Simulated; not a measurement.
# LuN (Fm-3m): from the cell to its phonons

The cell of LuN (Fm-3m) is at rest. What are its phonons? After the zone centre comes a 4×4×4 q mesh on a 16×16×16 k mesh.

Calculated with an electronic-structure code; DFT PBEsol, scalar-relativistic, plane waves, PAW; PAW set soft_1.

Report form: the programs' logs are mostly left out.

## (1) Set-up

Symmetry: Fm-3m, No. 225, cubic system. Conventional cell: a = 4.702 Å, b = 4.702 Å, c = 4.702 Å, α = 90.00°, β = 90.00°, γ = 90.00°. Lu has 6 N at 2.35 Å nearest. Nearest to N lie 6 Lu at 2.35 Å. Farther neighbours and most contacts between anions are not listed.

Structure file:

```
Lu N
1.0
     0.00000    2.35087    2.35087
     2.35087    0.00000    2.35087
     2.35087    2.35087    0.00000
Lu N
1 1
Direct
  0.00000 0.00000 0.00000
  0.50000 0.50000 0.50000
```

## (2) Modes at Γ

The cell comes from relaxations at this level that are not shown. The zone centre comes first: it holds the modes that light can see, as far as symmetry allows. No field response is asked, since the mesh shows no gap.

input.yaml

```yaml
crystal:
  lattice:
    - [0.0, 2.3508731303, 2.3508731303]
    - [2.3508731303, 0.0, 2.3508731303]
    - [2.3508731303, 2.3508731303, 0.0]
  atoms:
    - { symbol: Lu, position: [0.0, 0.0, 0.0] }
    - { symbol: "N", position: [0.5, 0.5, 0.5] }
kpoints:
  mp_grid: { grid: [16, 16, 16] }
hamiltonian:
  xc: pbesol
  pseudopotentials: { kind: paw, paw: { folder: soft_1 }, xc_functional: pbe }
scf:
  occupations: { method: methfessel_paxton, width: 0.2 }
output:
  eigenvalues: true
phonons:
  method: dfpt
```

Command:

```console
$ dft run input.yaml --threads 4 --pin off --max-ram 10240MiB --backend cpu --events-out ev --progress --plain --runs-dir out
```

The job ended after 14 s (4 threads of Arm Neoverse V2, shared host; peak memory 0.81 GiB).

Numbers from this step:

| Property | Result |
| --- | --- |
| volume per atom | 12.99 Å³ |
| gap on the k-mesh | 0 eV |
| sum-rule residual before enforcement | 6.94e-5 eV/Å² |
| point group | m-3m |
| highest optical mode at the zone centre (no LO-TO term) | 235.3 cm⁻¹ |
| lowest optical zone-centre mode | 235.3 cm⁻¹ |

Patterns of degenerate modes are one choice out of their space. Modes at Γ, with each element's share of the kinetic energy:

```csv
mode,frequency (cm⁻¹),symmetry,Lu %,N %
1,0.0,acoustic,93,7
2,0.0,acoustic,93,7
3,0.0,acoustic,93,7
4,235.3,T1u,7,93
5,235.3,T1u,7,93
6,235.3,T1u,7,93
```

Displacements in mode 4 (235.3 cm⁻¹), the largest set to 1:
```
Lu1  0.00 -0.01 -0.08
N2   0.00  0.08  1.00
```

Before it was imposed, the acoustic sum rule was missed by 6.9e-5 eV/Å². Small misses are needed for a sound result but don't prove that mesh and cutoff are converged. The lowest optical mode is real, 235 cm⁻¹.

## (3) Response at finite wavevector

Stability and thermal properties need the whole zone. Linear response on a 4×4×4 q mesh gives force constants as far as a supercell of that size would.

Changes to input.yaml since step 2:

```diff
@@ -19 +19,8 @@
   method: dfpt
+  qmesh: [4, 4, 4]
+  temperatures: { t_max: 1000, t_step: 50 }
+  qpath:
+    path:
+      - [[0.0, 0.0, 0.0], [0.5, 0.0, 0.5], [0.625, 0.25, 0.625]]
+      - [[0.375, 0.375, 0.75], [0.0, 0.0, 0.0], [0.5, 0.5, 0.5], [0.5, 0.25, 0.75], [0.5, 0.0, 0.5]]
+    npoints: 10
```

Elapsed: 7.1 min, on 4 threads; peak memory 5.2 GiB.

This step gave:

| Item | Value |
| --- | --- |
| sum-rule residual before enforcement | 6.52e-5 eV/Å² |
| lowest frequency on the path | 0 cm⁻¹ |
| highest frequency on the path or at a solved wavevector | 600.8 cm⁻¹ |
| mean frequency | 290.9 cm⁻¹ |
| Debye temperature (second moment) | 620 K |
| logarithmic mean frequency | 241 cm⁻¹ |
| lowest mode on the q mesh (acoustic modes at Γ apart) | 82.17 cm⁻¹ |
| zero-point energy per atom | 54.09 meV |
| heat capacity at 300 K | 20.65 J/(mol atoms K) |
| vibrational entropy at 300 K | 23.72 J/(mol atoms K) |

Frequencies (cm⁻¹) solved at each irreducible wavevector; negative means imaginary. Frequencies by wavevector, by row:

```csv
q in reciprocal lattice units,star,mode 1,mode 2,mode 3,mode 4,mode 5,mode 6
0 0 0,1,0,0,0,235.3,235.3,235.3
0 0 0.25,8,82.2,82.2,156.9,363.7,363.7,562.1
0 0 -0.5,4,107,107,225.5,429.3,429.3,586.3
0 0.25 0.25,6,96.9,96.9,149.9,320.8,320.8,545.3
0 0.25 -0.5,24,119.5,137.9,191,393.2,443,526.3
0 0.25 -0.25,12,105.9,133.5,190.1,408.4,430.9,558.7
0 -0.5 -0.5,3,126.2,126.2,179.7,322.6,322.6,484.6
0.25 -0.5 -0.25,6,155.8,159.1,159.1,443.8,443.8,483.9
```

Interpolated from a 4×4×4 q mesh. The phonon branches at the labelled points (cm⁻¹):

```csv
point,branch 1,branch 2,branch 3,branch 4,branch 5,branch 6
Γ,0,0,0,235,235,235
halfway,97,97,150,321,321,545
X,126,126,180,323,323,485
halfway,127,143,176,350,387,478
U,127,167,170,400,458,484
jump to K,127,167,170,400,458,484
halfway,87,112,168,380,399,562
Γ,0,0,0,235,235,235
halfway,82,82,157,364,364,562
L,107,107,226,429,429,586
halfway,121,135,202,429,437,547
W,156,159,159,444,444,484
halfway,140,143,174,384,414,472
X,126,126,180,323,323,485
```

Tetrahedra on a 24×24×24 mesh, mean over bins of 5 cm-1. Interpolated from a 4×4×4 q mesh. Table of phonon density of states by wavenumber; read off at these points:

```csv
wavenumber (cm⁻¹),phonon density of states (1/cm⁻¹/cell)
2,0
18,8.0e-5
32,4.5e-4
52,0.00175
68,0.00404
82,0.00857
98,0.0175
118,0.0382
128,0.0428
132,0.0312
148,0.0195
162,0.00797
178,0.0348
182,0.0230
198,0.0136
212,0.00608
228,2.0e-5
248,2.6e-4
262,5.1e-4
278,7.9e-4
292,0.00116
312,0.00204
328,0.00689
342,0.0079
358,0.00906
378,0.0112
392,0.0136
408,0.0170
422,0.0245
428,0.0337
442,0.0214
458,0.00196
472,0.00348
488,0.00598
508,0.00641
522,0.00763
538,0.00962
548,0.0129
552,0.0129
572,0.00793
588,0.00471
602,1.0e-5
```

The partial phonon density of states has structure finer than the step of the table below, so its rows give means over 20 cm⁻¹, whole bins alone (the curve runs from -10 to 628 cm⁻¹). Peaks (cm⁻¹: height): Lu 122.4: 0.0400, 178.5: 0.0264; N 431.2: 0.0318, 551.5: 0.0127.

Phonopy on the run's constants, 21x21x21 mesh, Gaussian sigma 4.6 cm-1. Interpolated from a 4×4×4 q mesh. Partial phonon density of states against wavenumber; means over each step; values in 1/cm⁻¹/cell:

```csv
wavenumber (cm⁻¹),Lu,N
0,1.3e-5,0
20,1.6e-4,1.2e-5
40,8.3e-4,4.4e-5
60,0.00286,9.3e-5
80,0.00793,1.4e-4
100,0.0220,1.6e-4
120,0.0379,1.1e-4
140,0.0252,9.0e-5
160,0.0131,1.2e-4
180,0.0226,1.9e-4
200,0.0129,8.0e-5
220,0.00340,1.6e-5
240,6.2e-5,1.5e-4
260,2.7e-5,4.8e-4
280,3.9e-5,8.8e-4
300,4.6e-5,0.00141
320,6.7e-5,0.00405
340,7.5e-5,0.00759
360,6.1e-5,0.00940
380,6.0e-5,0.0112
400,4.7e-5,0.0154
420,5.1e-5,0.0234
440,4.9e-5,0.0237
460,2.3e-5,0.00389
480,2.5e-5,0.00478
500,4.2e-5,0.00602
520,5.5e-5,0.00723
540,1.1e-4,0.0102
560,1.6e-4,0.0113
580,9.0e-5,0.00638
600,2.5e-5,0.00140
```

Second derivatives of the energy by pair, one row for each kind of neighbour of each atom listed. Each entry sums the pair over the periodic images of the supercell that the q mesh stands for, and in a polar crystal it holds the long-range dipole part too. Force constants by pair, by row:

```csv
atom,neighbour,distance (Å),third of the trace (eV/Å²),along the pair's line (eV/Å²)
Lu1,itself,0,14.1,–
Lu1,N,2.351,-1.022,-0.4545
Lu1,Lu,3.325,-0.6009,-3.268
Lu1,N,4.072,-0.0677,0.2923
Lu1,Lu,4.702,-0.3675,-1.239
Lu1,N,5.257,0.1222,0.4927
Lu1,Lu,5.758,-0.0137,-0.1476
Lu1,Lu,6.649,-0.0745,-0.3612
Lu1,N,7.053,0.0275,0.0914
N2,itself,0,10.34,–
N2,Lu,2.351,-1.022,-0.4545
N2,N,3.325,-0.2132,-1.329
N2,Lu,4.072,-0.0677,0.2923
N2,N,4.702,-0.4754,-1.306
N2,Lu,5.257,0.1222,0.4927
N2,N,5.758,-0.0053,-0.1092
N2,N,6.649,-0.1501,-0.4812
N2,Lu,7.053,0.0275,0.0914
```

Harmonic thermodynamic functions per atom, from the density of states. Interpolated from a 4×4×4 q mesh. Thermodynamic functions, by row:

```csv
T (K),F_vib (meV/atom),S (J/mol-atom/K),C_V (J/mol-atom/K)
0,54.09,0,0
50,53.87,1.676,4.247
100,51.76,6.569,10.08
200,39.94,16,17.2
300,19.21,23.72,20.65
400,-8.7,29.91,22.3
500,-42.41,34.99,23.18
600,-80.95,39.27,23.69
700,-123.6,42.94,24.01
800,-169.8,46.16,24.22
900,-219.2,49.02,24.37
1000,-271.3,51.6,24.47
```

Harmonic mean-square displacement, third of the trace. Interpolated from a 4×4×4 q mesh. Mean square displacements, by row:

```csv
T (K),Lu1 U_eq (Å²),N2 U_eq (Å²)
0,7.50e-4,0.00286
100,0.00115,0.00296
300,0.00287,0.00411
600,0.00562,0.0069
```

Symmetry leaves 8 wavevectors to solve. The lowest mode among them, the acoustic zeros apart, lies at q = (0, 0, 0.25) and is real, 82.2 cm⁻¹.

## (4) Finite displacements in a supercell

Finite displacements in a 2×2×2 supercell give force constants from forces alone. They are exact at the wavevectors that the supercell holds, where they check the linear-response result.

Changes to input.yaml since step 3:

```diff
@@ -18,4 +18,4 @@
 phonons:
-  method: dfpt
-  qmesh: [4, 4, 4]
+  method: fd
+  supercell: [2, 2, 2]
   temperatures: { t_max: 1000, t_step: 50 }
```

Run time: 2.5 min. Hardware: 4 threads; peak memory 1.9 GiB; 9.8 min of CPU time.

This step gave:

| Quantity | Value |
| --- | --- |
| atoms in the supercell | 16 |
| sum-rule residual before enforcement | 3.99e-4 eV/Å² |
| highest frequency on the path or at a solved wavevector | 586.3 cm⁻¹ |

Interpolated from a 2×2×2 supercell, rough between the solved points. The phonon branches at the labelled points (cm⁻¹):

```csv
point,branch 1,branch 2,branch 3,branch 4,branch 5,branch 6
Γ,0,0,0,235,235,235
halfway,111,111,141,340,340,426
X,126,126,180,323,323,485
halfway,124,138,178,335,357,486
U,117,164,174,362,429,486
jump to K,117,164,174,362,429,486
halfway,79,126,170,356,395,466
Γ,0,0,0,235,235,235
halfway,84,84,164,344,344,445
L,107,107,226,429,429,586
halfway,113,138,202,398,443,529
W,136,163,163,377,455,455
halfway,131,140,176,351,377,484
X,126,126,180,323,323,485
```

Tetrahedra on a 24×24×24 mesh, mean over bins of 5 cm-1. Interpolated from a 2×2×2 supercell, rough between the solved points. Phonon density of states against wavenumber; read off at these points:

```csv
wavenumber (cm⁻¹),phonon density of states (1/cm⁻¹/cell)
2,0
18,6.0e-5
32,4.0e-4
48,0.00111
68,0.00374
82,0.00855
98,0.0187
112,0.0399
122,0.0409
128,0.0351
142,0.0198
162,0.0121
178,0.0386
192,0.0161
208,0.00861
222,0.00265
238,1.1e-4
258,7.8e-4
272,0.00117
288,0.00162
302,0.00218
318,0.00293
332,0.00661
352,0.0149
368,0.0186
382,0.0267
398,0.0160
412,0.0136
428,0.0144
448,0.0123
462,0.00597
478,0.00894
488,0.0274
492,0.0149
508,0.0089
522,0.0057
542,0.00373
558,0.00267
572,0.00163
588,2.0e-5
```

At Γ the two methods differ by at most 0.0 cm⁻¹.

## (5) Results

```
space group (within 0.01 Å)                             : Fm-3m
volume per atom                                         : 13.0 Å³
electronic character                                    : no gap on this mesh
highest optical mode at the zone centre (no LO-TO term) : 235 cm⁻¹
lowest optical zone-centre mode                         : 235 cm⁻¹
lowest mode on the q mesh (acoustic modes at Γ apart)   : 82.2 cm⁻¹
highest frequency on the path or at a solved wavevector : 601 cm⁻¹
zero-point energy per atom                              : 54.1 meV
heat capacity at 300 K                                  : 20.7 J/(mol atoms K)
vibrational entropy at 300 K                            : 23.7 J/(mol atoms K)
Debye temperature (second moment)                       : 620 K
imaginary modes on the 4×4×4 q mesh                     : none
```

In words: The structure is a minimum as far as tested: no mode is imaginary at the 8 irreducible wavevectors of the 4×4×4 mesh, and the softest away from the acoustic zeros lies at 82 cm⁻¹. The optical modes at Γ form one degenerate level at 235 cm⁻¹. The highest mode in this list at Γ, 235.3 cm⁻¹, is mostly motion of N (93 % of the kinetic energy). Finite displacements and linear response differ by 0.0 cm⁻¹ in the highest zone-centre mode. With no gap, or one that is small against the smearing, the frequencies hang on the k mesh and the smearing, most of all near Kohn anomalies. Spin-orbit coupling is left out, which can matter for the heavy elements here. The PAW files were made for PBE and serve the other functionals too. A phonon run warned that its eigensolver left some bands unconverged in a pass. These are harmonic frequencies at zero temperature: anharmonic shifts, linewidths and thermal expansion are left out.

[Logs are printed without paths, hosts, clocks, repeated set-up lines and the standing remarks that a program may print on its own settings, such as how far it seeks lower states.]

[Hosts, paths, dates, database ids (printed as entryN), source tags and the programs' standing remarks are cut or masked in the printed files.]
